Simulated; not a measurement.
# MgF2 (Sellaite, P4_2/mnm): modes against biaxial strain in the (001) plane, that of a and b

Aim: how do the optical modes of MgF2 (Sellaite, P4_2/mnm) shift and split under this strain?

Main program and level: unnamed code; DFT PBEsol, scalar-relativistic, plane waves, PAW; PAW set soft_1.

## Step 1: Starting point

The structure is tetragonal, space group P4_2/mnm (No. 136). Conventional cell: a = 4.625 Å, b = 4.625 Å, c = 3.052 Å, α = 90.00°, β = 90.00°, γ = 90.00°. F has 3 Mg at 1.98 to 2.00 Å nearest. Nearest to Mg lie 6 F at 1.98 to 2.00 Å. Farther neighbours and most contacts between anions are not listed.

## Step 2: Relaxation

Harmonic phonons are second derivatives at a point where the forces vanish, and they are wanted at zero stress, so atoms and cell are relaxed first.

The input, input.yaml:

```yaml
crystal:
  lattice:
    - [4.625, 0.0, 0.0]
    - [0.0, 4.625, 0.0]
    - [0.0, 0.0, 3.052]
  atoms:
    - { symbol: F, position: [0.303, 0.303, 0.0] }
    - { symbol: F, position: [0.197, 0.803, 0.5] }
    - { symbol: F, position: [0.697, 0.697, 0.0] }
    - { symbol: F, position: [0.803, 0.197, 0.5] }
    - { symbol: Mg, position: [0.0, 0.0, 0.0] }
    - { symbol: Mg, position: [0.5, 0.5, 0.5] }
kpoints:
  mp_grid: { grid: [6, 6, 8] }
hamiltonian:
  xc: pbesol
  pseudopotentials: { kind: paw, paw: { folder: soft_1 }, xc_functional: pbe }
scf:
  occupations: { method: gaussian, width: 0.02 }
output:
  forces: true
  stress: true
  eigenvalues: true
  write_density: true
  write_potential: true
  elf: true
  volumetric_format: npy
relax:
  adjacent_minimum: "off"
  f_tol: 0.005
  max_steps: 80
  cell: { stress_tol: 0.05 }
```

Started as:

```sh
dft run input.yaml --threads 4 --pin off --max-ram 16384MiB --backend cpu --events-out ev --progress --plain --runs-dir out
```

Numbers of over 12 decimals in the logs are rounded to 6 here.

Output:

```text
Engine: dft, aarch64-unknown-linux-gnu
Pseudopotentials: kind: paw
Pseudopotential: F, paw, valence charge 7, recommended cutoff 420 eV (normal), soft_1/F.paw
Pseudopotential: Mg, paw, valence charge 10, recommended cutoff 420 eV (normal), soft_1/Mg.paw
Functional definition: PBEsol
  exchange = pbesol_x
  correlation = pbesol_c
Crystal: 6 atoms, lattice volume = 65.284 Å³
Basis set: ecut = 420 eV, 1259 PW (Γ), exchange–correlation on 64×64×48 points (8 copies of the dense FFT grid, shifted against one another)
Bands: 30, of which v1, the nominal top of the filled ones, is band 24 counted from 1 (23 counted from 0)
Symmetry: 16 space group operations
Space group: P42/mnm (ITA 136), of the structure as read, at distance tolerance 4.0e-5 Å
k-points: 50 of 288
Non-local potential: F, projectors of the file, l = 0: 2, l = 1: 2, l = 2: 1
Non-local potential: Mg, projectors of the file, l = 0: 3, l = 1: 2, l = 2: 1
PAW form: soft (Blöchl's): semilocal exchange-correlation on the pseudo side does not see the compensation charge
PAW frozen core: F, regenerated for the run's functional, and the local potential with it (the file was generated under x = pbe(κ = 0.804, μ = 0.219515), c = pbe(β = 0.066725))
PAW frozen core: Mg, regenerated for the run's functional, and the local potential with it (the file was generated under x = pbe(κ = 0.804, μ = 0.219515), c = pbe(β = 0.066725))
PAW one-centre angular grid: F, 110 points (default); XC on 64 Gauss nodes
PAW one-centre angular grid: Mg, 110 points (default); XC on 64 Gauss nodes
Initial density: superposition of atomic densities (chi_scale 0.1, normalization cell, long waves kept (reshape's long-wave potential 0.01 eV rms))
Initial wavefunctions: pseudopotential atomic-orbital guess
Functional: x = pbesol(κ = 0.804, μ = 0.123457), c = pbesol(β = 0.046)
SCF iter   1: F=—  HF=-7037.976549 eV  |F-HF|=—  |Δ(HF+E_count)|=         —  Δρ=1.16e-1  dr2=5.89e0  ethr=3.10e-3  ⟨swp⟩=6.1  Hψ=7230  notcnv=0
preconditioner: auto → Resta (q_TF=auto, 2.592 Å⁻¹)  ε∞=3.0  [insulator: Δε(μ)=5.473 eV  Ē_g=18.524 eV  σ=0.020 eV  W_gap=1.00  n_scr=18 (ndim 8)  ℏωp=26.0 eV  f_vac=0.001  D(μ)=0.00/eV (n_scr^D=0)  ε∞_Penn≈3.0]
SCF iter   2: F=—  HF=-7036.195102 eV  |F-HF|=—  |Δ(HF+E_count)|=    1.78e0  Δρ=4.79e-2  dr2=1.29e0  ethr=3.10e-3  ⟨swp⟩=3.0  Hψ=3365  notcnv=0  defer=99
SCF iter   3: F=—  HF=-7035.949018 eV  |F-HF|=—  |Δ(HF+E_count)|=   2.46e-1  Δρ=1.85e-2  dr2=2.37e-1  ethr=2.69e-3  ⟨swp⟩=2.7  Hψ=2671  notcnv=0  defer=99
SCF iter   4: F=—  HF=-7035.893931 eV  |F-HF|=—  |Δ(HF+E_count)|=   5.51e-2  Δρ=3.95e-3  dr2=1.24e-2  ethr=4.94e-4  ⟨swp⟩=3.0  Hψ=2355  notcnv=0  defer=99
SCF iter   5: F=—  HF=-7035.894678 eV  |F-HF|=—  |Δ(HF+E_count)|=   7.47e-4  Δρ=1.31e-3  dr2=7.80e-4  ethr=2.59e-5  ⟨swp⟩=2.7  Hψ=2605  notcnv=0  defer=93
SCF iter   6: F=—  HF=-7035.895484 eV  |F-HF|=—  |Δ(HF+E_count)|=   8.06e-4  Δρ=1.60e-4  dr2=1.21e-5  ethr=1.62e-6  ⟨swp⟩=2.0  Hψ=2289  notcnv=0  defer=93
SCF iter   7: F=—  HF=-7035.895520 eV  |F-HF|=—  |Δ(HF+E_count)|=   3.60e-5  Δρ=2.38e-5  dr2=2.88e-7  ethr=2.52e-8  ⟨swp⟩=2.1  Hψ=2288  notcnv=0  defer=92
SCF iter   8: F=-7035.895520 eV  HF=-7035.895520 eV  |F-HF|=1.53e-8  |Δ(HF+E_count)|=   4.52e-7  Δρ=3.76e-6  dr2=8.52e-9  ethr=2.08e-10  ⟨swp⟩=14.7  Hψ=11638  notcnv=0
SCF 1 converged in 8 iterations: F = -7035.895520 eV  dr2 = 8.52e-9
  greatest PAW one-centre occupation: 1.000 electrons in one spin orbital (limit 2), on the Mg atom at site 5 (counted from 0), in its partial waves of l = 0
relax step   1: F+E_penalty+E_count = -7035.89552050 eV  Δ(F+E_penalty+E_count) = +0.000e0 eV  max|allowed force component| = 9.448e-3 eV/Å  Δτ_max = 0.0000 Å  P = +1.007 GPa  Ω = 65.284 Å³  (8 SCF iters, dr2 threshold 1.00e-7 eV, accepted)
Crystal: 6 atoms, lattice volume = 65.509 Å³
Initial density: handed on by an earlier stage of this run
Initial wavefunctions: those handed on with the density
iter 1 solved again at ethr=1.20e-7 eV; its pass at ethr=3.10e-3 eV (dr2=5.76e-5 eV) is discarded
SCF iter   1: F=—  HF=-7035.896146 eV  |F-HF|=—  |Δ(HF+E_count)|=         —  Δρ=2.92e-4  dr2=5.38e-5  ethr=1.20e-7  ⟨swp⟩=2.1  Hψ=7027  notcnv=0
preconditioner: auto → Resta (q_TF=auto, 2.590 Å⁻¹)  ε∞=2.8  [insulator: Δε(μ)=6.933 eV  Ē_g=19.500 eV  σ=0.020 eV  W_gap=1.00  n_scr=18 (ndim 8)  ℏωp=26.0 eV  f_vac=0.088  D(μ)=0.00/eV (n_scr^D=0)  ε∞_Penn≈2.8]
SCF iter   2: F=—  HF=-7035.896139 eV  |F-HF|=—  |Δ(HF+E_count)|=   7.24e-6  Δρ=1.65e-4  dr2=1.93e-5  ethr=1.12e-7  ⟨swp⟩=2.4  Hψ=2036  notcnv=0
SCF iter   3: F=—  HF=-7035.896133 eV  |F-HF|=—  |Δ(HF+E_count)|=   5.93e-6  Δρ=3.11e-5  dr2=1.05e-6  ethr=4.02e-8  ⟨swp⟩=2.6  Hψ=2646  notcnv=0
SCF iter   4: F=-7035.896133 eV  HF=-7035.896133 eV  |F-HF|=1.67e-8  |Δ(HF+E_count)|=   6.22e-8  Δρ=1.32e-5  dr2=4.77e-8  ethr=1.25e-9  ⟨swp⟩=9.1  Hψ=10927  notcnv=0
SCF 2 converged in 4 iterations: F = -7035.896133 eV  dr2 = 4.77e-8
relax step   2: F+E_penalty+E_count = -7035.89613315 eV  Δ(F+E_penalty+E_count) = -6.127e-4 eV  max|allowed force component| = 6.603e-3 eV/Å  Δτ_max = 0.0009 Å  P = +0.637 GPa  Ω = 65.509 Å³  energy of the carried Pulay correction = -5.960e-4 eV  (4 SCF iters, dr2 threshold 6.00e-7 eV, accepted)
Crystal: 6 atoms, lattice volume = 65.901 Å³
iter 1 solved again at ethr=3.59e-7 eV; its pass at ethr=3.10e-3 eV (dr2=1.72e-4 eV) is discarded
SCF iter   1: F=—  HF=-7035.895984 eV  |F-HF|=—  |Δ(HF+E_count)|=         —  Δρ=4.92e-4  dr2=1.63e-4  ethr=3.59e-7  ⟨swp⟩=2.0  Hψ=7074  notcnv=0
preconditioner: auto → Resta (q_TF=auto, 2.588 Å⁻¹)  ε∞=2.8  [insulator: Δε(μ)=6.897 eV  Ē_g=19.443 eV  σ=0.020 eV  W_gap=1.00  n_scr=18 (ndim 8)  ℏωp=25.9 eV  f_vac=0.091  D(μ)=0.00/eV (n_scr^D=0)  ε∞_Penn≈2.8]
SCF iter   2: F=—  HF=-7035.895937 eV  |F-HF|=—  |Δ(HF+E_count)|=   4.69e-5  Δρ=2.83e-4  dr2=5.95e-5  ethr=3.39e-7  ⟨swp⟩=2.3  Hψ=2007  notcnv=0
SCF iter   3: F=—  HF=-7035.895919 eV  |F-HF|=—  |Δ(HF+E_count)|=   1.78e-5  Δρ=4.99e-5  dr2=2.95e-6  ethr=1.24e-7  ⟨swp⟩=2.4  Hψ=2635  notcnv=0
SCF iter   4: F=-7035.895920 eV  HF=-7035.895919 eV  |F-HF|=1.11e-7  |Δ(HF+E_count)|=   1.09e-8  Δρ=1.37e-5  dr2=7.63e-8  ethr=1.25e-9  ⟨swp⟩=10.8  Hψ=11251  notcnv=0
SCF 3 converged in 4 iterations: F = -7035.895920 eV  dr2 = 7.63e-8
  greatest PAW one-centre occupation: 1.000 electrons in one spin orbital (limit 2), on the Mg atom at site 4 (counted from 0), in its partial waves of l = 0
relax step   3: F+E_penalty+E_count = -7035.89591957 eV  Δ(F+E_penalty+E_count) = +2.136e-4 eV  max|allowed force component| = 1.546e-3 eV/Å  Δτ_max = 0.0015 Å  P = +0.009 GPa  Ω = 65.901 Å³  energy of the carried Pulay correction = -1.633e-3 eV  (4 SCF iters, dr2 threshold 6.00e-7 eV, accepted)
[...]
relax step   4: F+E_penalty+E_count = -7035.89759924 eV  Δ(F+E_penalty+E_count) = -1.680e-3 eV  max|allowed force component| = 1.497e-3 eV/Å  Δτ_max = 0.0000 Å  P = +0.068 GPa  Ω = 65.901 Å³  stress off target by 8.86e-2 GPa  SCF on the basis re-selected at this cell (its energy is not comparable with the rows above)  (6 SCF iters)
[...]
relax step   5: F+E_penalty+E_count = -7035.89748471 eV  Δ(F+E_penalty+E_count) = +1.145e-4 eV  max|allowed force component| = 5.478e-4 eV/Å  Δτ_max = 0.0001 Å  P = +0.001 GPa  Ω = 65.949 Å³  energy of the carried Pulay correction = -1.300e-4 eV  (4 SCF iters, dr2 threshold 1.96e-8 eV, accepted)
iter 1 solved again at ethr=2.32e-8 eV; its pass at ethr=3.10e-3 eV (dr2=1.11e-5 eV) is discarded
SCF iter   1: F=—  HF=-7035.897626 eV  |F-HF|=—  |Δ(HF+E_count)|=         —  Δρ=1.22e-5  dr2=1.28e-8  ethr=2.32e-8  ⟨swp⟩=4.0  Hψ=11466  notcnv=0
preconditioner: auto → Resta (q_TF=auto, 2.588 Å⁻¹)  ε∞=2.8  [insulator: Δε(μ)=6.887 eV  Ē_g=19.433 eV  σ=0.020 eV  W_gap=1.00  n_scr=18 (ndim 8)  ℏωp=25.9 eV  f_vac=0.090  D(μ)=0.00/eV (n_scr^D=0)  ε∞_Penn≈2.8]
SCF iter   2: F=—  HF=-7035.897634 eV  |F-HF|=—  |Δ(HF+E_count)|=   8.86e-6  Δρ=5.04e-6  dr2=2.90e-9  ethr=2.67e-11  ⟨swp⟩=2.5  Hψ=2803  notcnv=0
SCF iter   3: F=—  HF=-7035.897634 eV  |F-HF|=—  |Δ(HF+E_count)|=   5.54e-8  Δρ=2.08e-6  dr2=5.54e-10  ethr=6.05e-12  ⟨swp⟩=2.2  Hψ=2189  notcnv=0
SCF iter   4: F=-7035.897634 eV  HF=-7035.897634 eV  |F-HF|=6.28e-11  |Δ(HF+E_count)|=   9.44e-9  Δρ=2.03e-7  dr2=2.40e-11  ethr=1.00e-12  ⟨swp⟩=5.0  Hψ=7589  notcnv=0
SCF 6 converged in 4 iterations: F = -7035.897634 eV  dr2 = 2.40e-11
relax step   6: F+E_penalty+E_count = -7035.89763447 eV  Δ(F+E_penalty+E_count) = -1.498e-4 eV  max|allowed force component| = 5.472e-4 eV/Å  Δτ_max = 0.0000 Å  P = +0.003 GPa  Ω = 65.949 Å³  stress off target by 4.83e-3 GPa  SCF on the basis re-selected at this cell (its energy is not comparable with the rows above)  (4 SCF iters)
basis re-selected at this cell: Δ(F+E_penalty+E_count) = -1.498e-4 eV, ΔP = +0.002 GPa vs the last step (what re-selecting the basis moved, of the pressure what is left beyond the Pulay correction that the steps carried, after the strain that the cell walked since its last selection, with what the two solves' SCF thresholds leave and, on support functions, any second-order correction that the steps lacked; it is no m [...]
SCF converged after 4 iterations
Free energy (F): -7035.897634 eV
Harris-Foulkes:  -7035.897634 eV  (|F-HF|=6.28e-11)
Internal energy: -7035.897634 eV  (E = F + TS)
E sigma→0 (E₀):  -7035.897634 eV
Fermi energy:    5.647279 eV
--- Per-component energies (eV) ---
  E_band       = -824.658944
  E_kinetic    = 937.340924
  E_local      = -5526.271947  (includes V_loc(G=0)·N_el)
  E_nonlocal   = 740.656075
  E_hartree    = 1931.621814
  E_xc         = -358.983242
  E_vxc        = -463.679603  (∫ρ·V_xc dr)
  E_paw        = -1372.873379  (= ΣΔE_a)
  E_vpaw       = -375.950787  (= ΣTr[D̂ρ^β])
  E_aug_tail   = 0.002567  (compensation charges beyond the density's cutoff)
  E_ewald      = -3387.677941
  E_core_change = 0.287495  (= ΣΔE_core)
  E_smearing   = -0.000000  (= −TS)
  E_closure    = -0.000000  (closes the sum)
  Σ components = -7035.897634   (vs F -7035.897634, Δ=0.00e0)
--- Forces (eV/Å), atoms counted from 1 ---
  atom   1  F      0.00054723     0.00054723     0.00000000
  atom   2  F     -0.00054723     0.00054723     0.00000000
  atom   3  F     -0.00054723    -0.00054723     0.00000000
  atom   4  F      0.00054723    -0.00054723     0.00000000
  atom   5  Mg     0.00000000    -0.00000000     0.00000000
  atom   6  Mg     0.00000000    -0.00000000     0.00000000
  max |Σ_I F_I| component: 1.08e-19 eV/Å
--- Stress (GPa, compression-positive) ---
        0.002348       0.000000       0.000000
        0.000000       0.002348       0.000000
        0.000000       0.000000       0.004828
  P = ⅓ Tr σ = 0.0032 GPa (0.032 kbar)
--- Band table (eV; the first three rows and the last of 50) ---
  k-point 0: bands = [... 20 lower, 1.4740, 1.8853, 1.8853, 2.2040, 9.0905, 14.2074, 14.2074, 15.6924, ... 2 higher]
  k-point 1: bands = [... 20 lower, 1.1799, 1.8336, 1.8336, 2.1286, 9.5569, 14.5566, 14.5566, 15.8923, ... 2 higher]
  k-point 2: bands = [... 20 lower, 0.6036, 1.6865, 1.6865, 1.9020, 10.7254, 15.4322, 15.4322, 15.9908, ... 2 higher]
  k-point 49: bands = [... 20 lower, 1.6008, 1.6008, 1.7232, 1.7232, 15.2660, 15.2660, 15.2868, 15.2868, ... 2 higher]
--- Relaxed structure (4 steps of the walk, 4 accepted, 2 SCFs on fresh bases) ---
  F+E_penalty+E_count = -7035.89763447 eV   max|allowed force component| = 5.472e-4 eV/Å   (the final SCF, on the basis selected at the relaxed cell)
  cell:  # Å, volume = 65.9488 Å³
    - [4.640077, 0, 0.0]
    - [0, 4.640077, 0.0]
    - [0.0, 0.0, 3.063069]
  atoms:
    - { symbol: F, position: [0.303389, 0.303389, 0.0] }
    - { symbol: F, position: [0.196611, 0.803389, 0.500000] }
    - { symbol: F, position: [0.696611, 0.696611, 0.0] }
    - { symbol: F, position: [0.803389, 0.196611, 0.500000] }
    - { symbol: Mg, position: [0, 0, 0.0] }
    - { symbol: Mg, position: [0.500000, 0.500000, 0.500000] }
```

It took 7 s on 4 threads of Arm Neoverse V2, shared host; peak memory 0.36 GiB; 26 s of CPU time.

The steps of the relaxation:

```
step  energy less that of the first step (eV)  largest force component (eV/Å)  pressure (GPa)  volume (Å³)
   1                                   0.0000                          0.0094            1.01        65.28
   2                                  -0.0006                          0.0066            0.64        65.51
   3                                  -0.0004                          0.0015            0.01        65.90
  4*                                  -0.0021                          0.0015            0.07        65.90
   5                                  -0.0020                          0.0005            0.00        65.95
  6*                                  -0.0021                          0.0005            0.00        65.95
```

Relaxation steps marked * repeat the geometry before them on a plane-wave basis chosen anew for their cell, so energy and pressure can jump there.

Forces are held to the 16 operations that the run works with; a distortion that breaks them can't arise in this run.

```
conventional cell, symmetrised  before  after  change
                         a (Å)   4.625  4.640  +0.3 %
                         b (Å)   4.625  4.640  +0.3 %
                         c (Å)   3.052  3.063  +0.4 %
              volume (Å³/atom)   10.88  10.99  +1.0 %
```

Final coordinates:

```xyz
6
Lattice="4.6401 0.0000 0.0000 0.0000 4.6401 0.0000 0.0000 0.0000 3.0631" Properties=species:S:1:pos:R:3 pbc="T T T"
F     1.4077    1.4077    0.0000
F     0.9123    3.7278    1.5315
F     3.2323    3.2323    0.0000
F     3.7278    0.9123    1.5315
Mg    0.0000    0.0000    0.0000
Mg    2.3200    2.3200    1.5315
```

This step gave:

```yaml
pressure: 0.003174 GPa
gap_on_the_k_mesh: 6.886 eV
volume_per_atom: 10.99 Å³
```

Electrostatic potential energy in the ab plane at fractional z = 0.000, with atoms of F and Mg within 0.2 Å of it. With pseudopotentials it is smooth inside the atoms' cores, unlike the true potential.

Ten even steps from '_' (-63 eV) to '@' (11 eV), each cell a mean:
```
__..**@@@@@@@@@@@@@@@@%%==__
==**%%@@@@@@@@@@@@@@%%%%##==
%%%%@@@@@@@@@@@@%%++++##%%%%
@@@@@@@@@@@@@@@@++----++%%@@
@@@@@@@@@@@@@@@@++----++@@@@
@@@@@@@@@@@@@@@@##++++%%@@@@
@@@@@@@@@@@@@@@@@@@@@@@@@@@@
@@@@@@%%##%%@@@@@@@@@@@@@@@@
@@@@%%==--==%%@@@@@@@@@@@@@@
@@@@##--::--##@@@@@@@@@@@@@@
%%@@%%==--==%%@@@@@@@@@@@@@@
**##%%%%##%%@@@@@@@@@@@@%%**
__--##@@@@@@@@@@@@@@@@%%**..
____**%%@@@@@@@@@@@@@@%%==__
```
Columns run along a (4.6 Å; values clipped at the 3rd and 97th percentile), rows up along b (4.6 Å). Atoms in or near the plane, at fractional coordinates: F at (0.30, 0.30), F at (0.70, 0.70), Mg at (0.00, 0.00).

ELF in the ab plane at fractional z = 0.000, with atoms of F and Mg within 0.2 Å of it. It is the smooth field of the valence electrons, not physical close to the nuclei.

Ten even steps from '_' (0.01) to '@' (0.79), each cell a mean:
```
::--..__________::----__::--
--::__________--##%%%%++..::
____________..**@@@@@@@@++__
____________::%%@@%%##@@%%--
____________::##@@%%%%@@%%--
________..____==%%@@@@@@##::
____::++++==....==##%%**--__
__--##@@@@@@**..__::::..____
__++@@@@%%@@@@==____________
..**@@@@**%%@@++..__________
__--@@@@@@@@@@++____________
....==@@@@@@##::__________..
----..--**++--__________::--
..--..__..______________--::
```
Columns run along a (4.6 Å), rows up along b (4.6 Å). Atoms in or near the plane, at fractional coordinates: F at (0.30, 0.30), F at (0.70, 0.70), Mg at (0.00, 0.00).

Valence density in the ab plane at fractional z = 0.000, with atoms of F and Mg within 0.2 Å of it. It is the smooth field of the valence electrons, not physical close to the nuclei.

Values in e/Å³, 14 rows by 14 columns, each cell a mean:
```
16  6  0  0  0  0  0  0  0  0  0  0  2 10
 3  1  0  0  0  0  0  0  0  1  1  0  0  2
 0  0  0  0  0  0  0  0  1  3  4  1  0  0
 0  0  0  0  0  0  0  1  3 10 11  4  1  0
 0  0  0  0  0  0  0  1  3  9 10  3  1  0
 0  0  0  0  0  0  0  0  1  3  3  1  0  0
 0  0  0  0  0  0  0  0  0  1  1  0  0  0
 0  0  0  1  2  1  0  0  0  0  0  0  0  0
 0  0  1  4  8  5  1  0  0  0  0  0  0  0
 0  0  2  7 13  8  2  0  0  0  0  0  0  0
 0  0  1  4  7  4  1  0  0  0  0  0  0  0
 1  0  0  1  2  1  0  0  0  0  0  0  0  0
 9  3  0  0  0  0  0  0  0  0  0  0  1  6
25  9  1  0  0  0  0  0  0  0  0  0  3 16
```
Columns run along a (4.6 Å), rows up along b (4.6 Å). Atoms in or near the plane, at fractional coordinates: F at (0.30, 0.30), F at (0.70, 0.70), Mg at (0.00, 0.00).

In this step the volume went from 10.88 to 10.99 Å³/atom.

## Step 3: Tight relaxation

Phonons need small forces and stress, so the relaxation is finished with tight tolerances on 8×8×8 k points.

The input, input.yaml:

```yaml
crystal:
  lattice:
    - [4.6400766831, 0.0, 0.0]
    - [0.0, 4.6400766831, 0.0]
    - [0.0, 0.0, 3.0630690202]
  atoms:
    - { symbol: F, position: [0.3033886964, 0.3033886964, 0.0] }
    - { symbol: F, position: [0.1966113036, 0.8033886964, 0.5] }
    - { symbol: F, position: [0.6966113036, 0.6966113036, 0.0] }
    - { symbol: F, position: [0.8033886964, 0.1966113036, 0.5] }
    - { symbol: Mg, position: [0.0, 0.0, 0.0] }
    - { symbol: Mg, position: [0.5, 0.5, 0.5] }
kpoints:
  mp_grid: { grid: [8, 8, 8] }
hamiltonian:
  xc: pbesol
  pseudopotentials: { kind: paw, paw: { folder: soft_1 }, xc_functional: pbe }
scf:
  occupations: { method: fixed }
output:
  forces: true
  stress: true
  eigenvalues: true
relax:
  adjacent_minimum: "off"
  f_tol: 0.001
  max_steps: 60
  cell: { stress_tol: 0.01 }
```

Output:

```text
[...]
Crystal: 6 atoms, lattice volume = 65.949 Å³
Basis set: ecut = 420 eV, 1259 PW (Γ), exchange–correlation on 64×64×48 points (8 copies of the dense FFT grid, shifted against one another)
Bands: 30, of which v1, the nominal top of the filled ones, is band 24 counted from 1 (23 counted from 0)
Symmetry: 16 space group operations
[...]
k-points: 75 of 512
[...]
cell:  # Å, volume = 65.9488 Å³
    - [4.6400766831, 0.0, 0.0]
    - [0.0, 4.6400766831, 0.0]
    - [0.0, 0.0, 3.0630690202]
  atoms:
    - { symbol: F, position: [0.3033886964, 0.3033886964, 0.0] }
    - { symbol: F, position: [0.1966113036, 0.803389, 0.500000] }
    - { symbol: F, position: [0.6966113036, 0.6966113036, 0.0] }
    - { symbol: F, position: [0.803389, 0.1966113036, 0.500000] }
    - { symbol: Mg, position: [0.0, 0.0, 0.0] }
    - { symbol: Mg, position: [0.5, 0.5, 0.500000] }
[key lines of the parts left out:]
SCF converged after 7 iterations
Free energy (F): -7035.897653 eV
Fermi energy:    2.204045 eV
P = ⅓ Tr σ = 0.0024 GPa (0.024 kbar)
```

Elapsed: 3.8 s, on 4 threads; peak memory 0.39 GiB; 14 s of CPU time.

Little changed from the start: no atom moved by 0.005 Å and no cell edge by 0.1 %.

This step gave:

| Item | Value |
| --- | --- |
| pressure | 0.002435 GPa |

The largest force component left is 0.53 meV/Å and the pressure is 0.002 GPa, within the tolerances set. The cell now holds 10.99 Å³/atom.

(Part 1 of 4 ends here.)

[Logs are printed without paths, hosts, clocks, repeated set-up lines and the standing remarks that a program may print on its own settings, such as how far it seeks lower states.]

[Hosts, paths, dates, database ids (printed as entryN), source tags and the programs' standing remarks are cut or masked in the printed files.]
